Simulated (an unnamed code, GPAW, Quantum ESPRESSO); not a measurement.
# Mg2Ge: valence-band photoemission, part 4 of 9

Wanted: projected DOS of Mg2Ge, weighted into photoemission and X-ray emission spectra, at several levels of theory.

unnamed code, Quantum ESPRESSO 7.5 and GPAW 26.7.0; DFT, PBE, plane-wave PAW, default files, scalar-relativistic (the session's first sound run).

So far. Step 3 (With spin–orbit coupling): One result that differs is the gap on the path, 0.0846 eV against 0.148 eV. Step 4 (Another volume): The two runs differ clearly in the least direct gap on the path: 0.640 eV against 1.06 eV.

The database entry behind the starting cell differs from later determinations by our own check (0.1 to 0.3 % short, probably kX units), so it need not match the best structure at ambient conditions.

### 5. Quantum ESPRESSO: self-consistent run

This step: DFT, PBE, plane waves, ultrasoft GBRV pseudopotentials, scalar-relativistic (Quantum ESPRESSO 7.5).

The main run's cell is run in Quantum ESPRESSO, with other potentials, to see which digits hang on the program.

scf.in reads:

```
&control
  calculation = 'scf'
  prefix = 'pes'
  outdir = './tmp'
  pseudo_dir = './pp'
  tprnfor = .true.
  tstress = .true.
/
&system
  ibrav = 0
  nat = 3
  ntyp = 2
  ecutwfc = 40.0
  ecutrho = 200.0
  occupations = 'smearing'
  nbnd = 27
  smearing = 'fd'
  degauss = 0.00367
/
&electrons
  conv_thr = 3e-09
  mixing_beta = 0.5
  electron_maxstep = 120
/
ATOMIC_SPECIES
Ge 72.6300 ge_pbe_v1.4.uspp.F.UPF
Mg 24.3050 mg_pbe_v1.4.uspp.F.UPF
CELL_PARAMETERS angstrom
 0.000000000 3.189000000 3.189000000
 3.189000000 0.000000000 3.189000000
 3.189000000 3.189000000 0.000000000
ATOMIC_POSITIONS crystal
Ge 0.000000000 0.000000000 0.000000000
Mg 0.750000000 0.750000000 0.750000000
Mg 0.250000000 0.250000000 0.250000000
K_POINTS automatic
10 10 10 0 0 0
```

Started as:

```console
OMP_NUM_THREADS=1 mpirun -n 4 pw.x -nk 4 -in scf.in > scf.out
```

The program printed:

```text
Program PWSCF v.7.5 starts

     This program is part of the open-source Quantum ESPRESSO suite
     for quantum simulation of materials; please cite
         "P. Giannozzi et al., J. Phys.:Condens. Matter 21 395502 (2009);
         "P. Giannozzi et al., J. Phys.:Condens. Matter 29 465901 (2017);
         "P. Giannozzi et al., J. Chem. Phys. 152 154105 (2020);
          URL
     in publications or presentations arising from this work. More details at

     Parallel version (MPI & OpenMP), running on       4 processor cores
     Number of MPI processes:                 4
     Threads/MPI process:                     1

     MPI processes distributed on     1 nodes
     1842 MiB available memory on the printing compute node when the environment starts

     Current dimensions of program PWSCF are:
     Max number of different atomic species (ntypx) = 10
     Max number of k-points (npk) =  40000
     Max angular momentum in pseudopotentials (lmaxx) =  4
     Message from routine setup:
     using ibrav=0 with symmetry is DISCOURAGED, use correct ibrav instead

     K-points division:     npool     =       4
     Subspace diagonalization in iterative solution of the eigenvalue problem:
     a serial algorithm will be used

     G-vector sticks info
     --------------------
     sticks:   dense  smooth     PW     G-vecs:    dense   smooth      PW
     Sum        1003     805    253                20827    15065    2637

     Using Slab Decomposition

     bravais-lattice index     =            0
     lattice parameter (alat)  =       8.5225  a.u.
     unit-cell volume          =     437.7137 (a.u.)^3
     number of atoms/cell      =            3
     number of atomic types    =            2
     number of electrons       =        34.00
     number of Kohn-Sham states=           27
     kinetic-energy cutoff     =      40.0000  Ry
     charge density cutoff     =     200.0000  Ry
     scf convergence threshold =      3.0E-09
     mixing beta               =       0.5000
     number of iterations used =            8  plain     mixing
     Exchange-correlation=  SLA  PW   PBX  PBC
                           (   1   4   3   4   0   0   0)

     celldm(1)=   8.522527  celldm(2)=   0.000000  celldm(3)=   0.000000
     celldm(4)=   0.000000  celldm(5)=   0.000000  celldm(6)=   0.000000

     crystal axes: (cart. coord. in units of alat)
               a(1) = (   0.000000   0.707107   0.707107 )
               a(2) = (   0.707107   0.000000   0.707107 )
               a(3) = (   0.707107   0.707107   0.000000 )

     reciprocal axes: (cart. coord. in units 2 pi/alat)
               b(1) = ( -0.707107  0.707107  0.707107 )
               b(2) = (  0.707107 -0.707107  0.707107 )
               b(3) = (  0.707107  0.707107 -0.707107 )

     PseudoPot. # 1 for Ge read from file:
     ./pp/ge_pbe_v1.4.uspp.F.UPF
     Pseudo is Ultrasoft + core correction, Zval = 14.0
     Generated by new atomic code, or converted to UPF format
     Using radial grid of  873 points,  6 beta functions with:
                l(1) =   0
                l(2) =   0
                l(3) =   1
                l(4) =   1
                l(5) =   2
                l(6) =   2
     Q(r) pseudized with  8 coefficients,  rinner =    1.400   1.400   1.400
                                                       1.400   1.400

     PseudoPot. # 2 for Mg read from file:
     ./pp/mg_pbe_v1.4.uspp.F.UPF
     Pseudo is Ultrasoft, Zval = 10.0
     Generated by new atomic code, or converted to UPF format
     Using radial grid of  821 points,  7 beta functions with:
                l(1) =   0
                l(2) =   0
                l(3) =   0
                l(4) =   1
                l(5) =   1
                l(6) =   2
                l(7) =   2
     Q(r) pseudized with  8 coefficients,  rinner =    1.200   1.200   1.200
                                                       1.200   1.200

     atomic species   valence    mass     pseudopotential
     Ge               14.00    72.63000     Ge( 1.00)
     Mg               10.00    24.30500     Mg( 1.00)

     48 Sym. Ops., with inversion, found

   Cartesian axes

     site n.     atom                  positions (alat units)
         1        Ge     tau(   1) = (   0.0000000   0.0000000   0.0000000  )
         2        Mg     tau(   2) = (   1.0606602   1.0606602   1.0606602  )
         3        Mg     tau(   3) = (   0.3535534   0.3535534   0.3535534  )

     number of k points=    47  Fermi-Dirac smearing, width (Ry)=  0.0037
                       cart. coord. in units 2pi/alat
        k(    1) = (   0.0000000   0.0000000   0.0000000), wk =   0.0020000
        k(    2) = (   0.0707107   0.0707107  -0.0707107), wk =   0.0160000
        k(    3) = (   0.1414214   0.1414214  -0.1414214), wk =   0.0160000
        k(    4) = (   0.2121320   0.2121320  -0.2121320), wk =   0.0160000
        k(    5) = (   0.2828427   0.2828427  -0.2828427), wk =   0.0160000
        k(    6) = (  -0.3535534  -0.3535534   0.3535534), wk =   0.0080000
        k(    7) = (   0.1414214  -0.0000000   0.0000000), wk =   0.0120000
        k(    8) = (   0.2121320   0.0707107  -0.0707107), wk =   0.0480000
        k(    9) = (   0.2828427   0.1414214  -0.1414214), wk =   0.0480000
        k(   10) = (   0.3535534   0.2121320  -0.2121320), wk =   0.0480000
        k(   11) = (  -0.2828427  -0.4242641   0.4242641), wk =   0.0480000
        k(   12) = (  -0.2121320  -0.3535534   0.3535534), wk =   0.0480000
        k(   13) = (  -0.1414214  -0.2828427   0.2828427), wk =   0.0480000
        k(   14) = (  -0.0707107  -0.2121320   0.2121320), wk =   0.0480000
        k(   15) = (   0.0000000  -0.1414214   0.1414214), wk =   0.0240000
        k(   16) = (   0.2828427  -0.0000000   0.0000000), wk =   0.0120000
[...]
k(   40) = (   0.0000000  -0.2828427   0.4242641), wk =   0.0480000
        k(   41) = (  -0.1414214  -0.5656854   0.7071068), wk =   0.0480000
        k(   42) = (  -0.0707107  -0.4949747   0.6363961), wk =   0.0960000
        k(   43) = (   0.0000000  -0.4242641   0.5656854), wk =   0.0480000
        k(   44) = (  -0.7071068   0.1414214   0.0000000), wk =   0.0240000
        k(   45) = (  -0.1414214  -0.4242641   0.7071068), wk =   0.0480000
        k(   46) = (  -0.0707107  -0.3535534   0.6363961), wk =   0.0480000
        k(   47) = (  -0.7071068   0.2828427   0.0000000), wk =   0.0240000

     Dense  grid:    20827 G-vectors     FFT dimensions: (  40,  40,  40)

     Smooth grid:    15065 G-vectors     FFT dimensions: (  36,  36,  36)

[...]
k = 0.0707 0.0707-0.0707 (  1874 PWs)   bands (ev):

   -69.3720 -69.3692 -36.1479 -36.1479 -36.1479 -36.1348 -36.1348 -36.1348
   -16.9607 -16.9606 -16.9606 -16.9440 -16.9440  -2.9565   5.7154   6.6097
     6.6097   8.3263   9.7396   9.7396   9.8096  12.1952  12.1952  13.2673
    13.6704  14.7627  14.7627

          k = 0.1414 0.1414-0.1414 (  1877 PWs)   bands (ev):

   -69.3718 -69.3694 -36.1470 -36.1469 -36.1469 -36.1359 -36.1358 -36.1358
   -16.9608 -16.9604 -16.9604 -16.9439 -16.9439  -2.7153   4.3539   6.3853
     6.3853   8.2721  10.0114  10.0114  10.9006  11.8168  11.8168  12.8349
    14.9110  16.3052  16.3052

          k = 0.2121 0.2121-0.2121 (  1877 PWs)   bands (ev):

   -69.3714 -69.3697 -36.1456 -36.1454 -36.1454 -36.1376 -36.1373 -36.1373
   -16.9608 -16.9601 -16.9601 -16.9439 -16.9439  -2.3557   3.1328   6.1715
     6.1715   7.9995   9.8570   9.8570  11.8387  12.4035  12.4035  12.7766
    16.7976  17.9394  17.9394

          k = 0.2828 0.2828-0.2828 (  1877 PWs)   bands (ev):

   -69.3710 -69.3701 -36.1438 -36.1435 -36.1435 -36.1396 -36.1393 -36.1393
   -16.9608 -16.9598 -16.9598 -16.9438 -16.9438  -1.9799   2.2236   6.0306
     6.0306   7.8043   9.5896   9.5896  11.6737  13.5949  13.5949  14.0678
    16.9629  16.9629  17.8990

          k =-0.3536-0.3536 0.3536 (  1892 PWs)   bands (ev):

   -69.3706 -69.3706 -36.1419 -36.1416 -36.1414 -36.1414 -36.1413 -36.1413
[...]
15.5600  15.5600  16.7939

          k = 0.1414-0.0000 0.0000 (  1860 PWs)   bands (ev):

[...]
14.0399  14.0399  15.0373

          k = 0.2121 0.0707-0.0707 (  1883 PWs)   bands (ev):

[...]
14.6503  15.1166  16.2495

          k = 0.2828 0.1414-0.1414 (  1869 PWs)   bands (ev):

[...]
16.2624  16.7154  17.9190

          k = 0.3536 0.2121-0.2121 (  1875 PWs)   bands (ev):

[...]
16.7554  17.3808  18.2261

          k =-0.2828-0.4243 0.4243 (  1871 PWs)   bands (ev):

[...]
15.7764  16.4024  17.9835

          k =-0.2121-0.3536 0.3536 (  1874 PWs)   bands (ev):

[...]
16.2563  17.3276  17.9665

          k =-0.1414-0.2828 0.2828 (  1879 PWs)   bands (ev):

[...]
16.6735  17.4312  18.3306

          k =-0.0707-0.2121 0.2121 (  1885 PWs)   bands (ev):

[...]
15.4571  16.1199  17.8176

          k = 0.0000-0.1414 0.1414 (  1879 PWs)   bands (ev):

[...]
14.3616  14.5615  16.1605

          k = 0.2828-0.0000 0.0000 (  1868 PWs)   bands (ev):

[...]
14.7583  14.9569  16.1503

          k = 0.3536 0.0707-0.0707 (  1871 PWs)   bands (ev):

[...]
k = 0.4243 0.1414-0.1414 (  1875 PWs)   bands (ev):

[...]
k =-0.2121-0.4950 0.4950 (  1868 PWs)   bands (ev):

[...]
k =-0.1414-0.4243 0.4243 (  1859 PWs)   bands (ev):

[...]
k =-0.0707-0.3536 0.3536 (  1868 PWs)   bands (ev):

[...]
k = 0.0000-0.2828 0.2828 (  1873 PWs)   bands (ev):

[...]
k = 0.4243 0.0000-0.0000 (  1868 PWs)   bands (ev):

[...]
k = 0.4950 0.0707-0.0707 (  1875 PWs)   bands (ev):

[...]
k =-0.1414-0.5657 0.5657 (  1870 PWs)   bands (ev):

[...]
k =-0.0707-0.4950 0.4950 (  1867 PWs)   bands (ev):

[...]
k =-0.0000-0.4243 0.4243 (  1868 PWs)   bands (ev):

[...]
k = 0.5657-0.0000 0.0000 (  1868 PWs)   bands (ev):

[...]
k =-0.0707-0.6364 0.6364 (  1855 PWs)   bands (ev):

[...]
k = 0.0000-0.5657 0.5657 (  1864 PWs)   bands (ev):

[...]
k =-0.7071 0.0000 0.0000 (  1868 PWs)   bands (ev):

[...]
k = 0.2828 0.1414 0.0000 (  1881 PWs)   bands (ev):

[...]
k = 0.3536 0.2121-0.0707 (  1882 PWs)   bands (ev):

[...]
k =-0.2828-0.4243 0.5657 (  1876 PWs)   bands (ev):

[...]
k =-0.2121-0.3536 0.4950 (  1860 PWs)   bands (ev):

[...]
k = 0.4243 0.1414-0.0000 (  1878 PWs)   bands (ev):

[...]
k =-0.2121-0.4950 0.6364 (  1867 PWs)   bands (ev):

[...]
k =-0.1414-0.4243 0.5657 (  1856 PWs)   bands (ev):

[...]
k =-0.0707-0.3536 0.4950 (  1867 PWs)   bands (ev):

[...]
k = 0.0000-0.2828 0.4243 (  1873 PWs)   bands (ev):

[...]
16.0394  17.3338  19.1035

          k =-0.1414-0.5657 0.7071 (  1863 PWs)   bands (ev):

[...]
17.0750  17.3745  17.4554

          k =-0.0707-0.4950 0.6364 (  1860 PWs)   bands (ev):

[...]
17.3331  18.3961  18.6994

          k = 0.0000-0.4243 0.5657 (  1861 PWs)   bands (ev):

[...]
17.8227  18.0179  18.9190

          k =-0.7071 0.1414 0.0000 (  1854 PWs)   bands (ev):

[...]
17.2949  18.1765  18.7932

          k =-0.1414-0.4243 0.7071 (  1864 PWs)   bands (ev):

[...]
-16.9609 -16.9599 -16.9589 -16.9442 -16.9434  -1.4717   2.7278   3.5300
     4.5293   9.1058   9.7056  10.0935  12.7394  13.8313  14.1066  16.7732
    17.3038  17.6165  18.6989

          k =-0.0707-0.3536 0.6364 (  1862 PWs)   bands (ev):

   -69.3706 -69.3706 -36.1505 -36.1503 -36.1415 -36.1415 -36.1329 -36.1327
   -16.9604 -16.9603 -16.9588 -16.9442 -16.9434  -1.3659   2.7971   3.2284
     4.3349   9.2845   9.8593  10.8877  11.2241  13.9177  15.0538  16.5409
    17.0880  18.5107  18.8139

          k =-0.7071 0.2828 0.0000 (  1872 PWs)   bands (ev):

   -69.3707 -69.3704 -36.1512 -36.1506 -36.1441 -36.1389 -36.1326 -36.1321
   -16.9609 -16.9599 -16.9587 -16.9443 -16.9433  -1.3116   2.7380   3.3973
     4.0629   8.9559   9.5916  11.0776  11.4923  15.0016  15.3415  16.2463
    17.5142  18.3964  19.0026

     the Fermi energy is     6.8202 ev

!    total energy              =    -464.35847576 Ry
     estimated scf accuracy    <          2.5E-09 Ry
     smearing contrib. (-TS)   =      -0.00004827 Ry
     internal energy E=F+TS    =    -464.35842749 Ry

     The total energy is F=E-TS. E is the sum of the following terms:
     one-electron contribution =    -350.38375880 Ry
     hartree contribution      =     184.16858270 Ry
     xc contribution           =     -92.16105508 Ry
     ewald contribution        =    -205.98219631 Ry

     convergence has been achieved in   7 iterations

     Forces acting on atoms (cartesian axes, Ry/au):

     atom    1 type  1   force =     0.00000000    0.00000000    0.00000000
     atom    2 type  2   force =    -0.00000000   -0.00000000    0.00000000
     atom    3 type  2   force =     0.00000000    0.00000000   -0.00000000

     Total force =     0.000000     Total SCF correction =     0.000000

     Computing stress (Cartesian axis) and pressure

          total   stress  (Ry/bohr**3)                   (kbar)     P=        9.93
   0.00006753   0.00000000   0.00000000            9.93        0.00        0.00
  -0.00000000   0.00006753  -0.00000000           -0.00        9.93       -0.00
   0.00000000  -0.00000000   0.00006753            0.00       -0.00        9.93

     XML data file, charge density, pseudopotentials, collected wavefunctions

     Called by init_run:

     Called by electrons:

     Called by c_bands:

     Called by *egterg:

     Called by h_psi:

     General routines

     Parallel routines

=------------------------------------------------------------------------------=
   JOB DONE.
=------------------------------------------------------------------------------=
```

Hardware: 4 MPI ranks of Arm Neoverse N1, shared host.

This step gave:

```
free energy       : -6317.9189 eV
Fermi energy      : 6.820 eV
pressure          : 0.993 GPa
gap on the k-mesh : 0.1477 eV
```

The run ends at a pressure of 0.99 GPa.

(Part 4 of 9 ends here.)

[Logs are printed without paths, hosts, clocks, repeated set-up lines and the standing remarks that a program may print on its own settings, such as how far it seeks lower states.]

[Hosts, paths, dates, database ids (printed as entryN), source tags and the programs' standing remarks are cut or masked in the printed files.]

[Maps of the electrostatic potential energy from the unnamed code leave out the sawtooth potential of an applied field or a dipole correction, so their vacuum need not be flat; work functions include it.]

[Peak lists hold at most the 14 tallest peaks of each spectrum; further lines can be left out.]
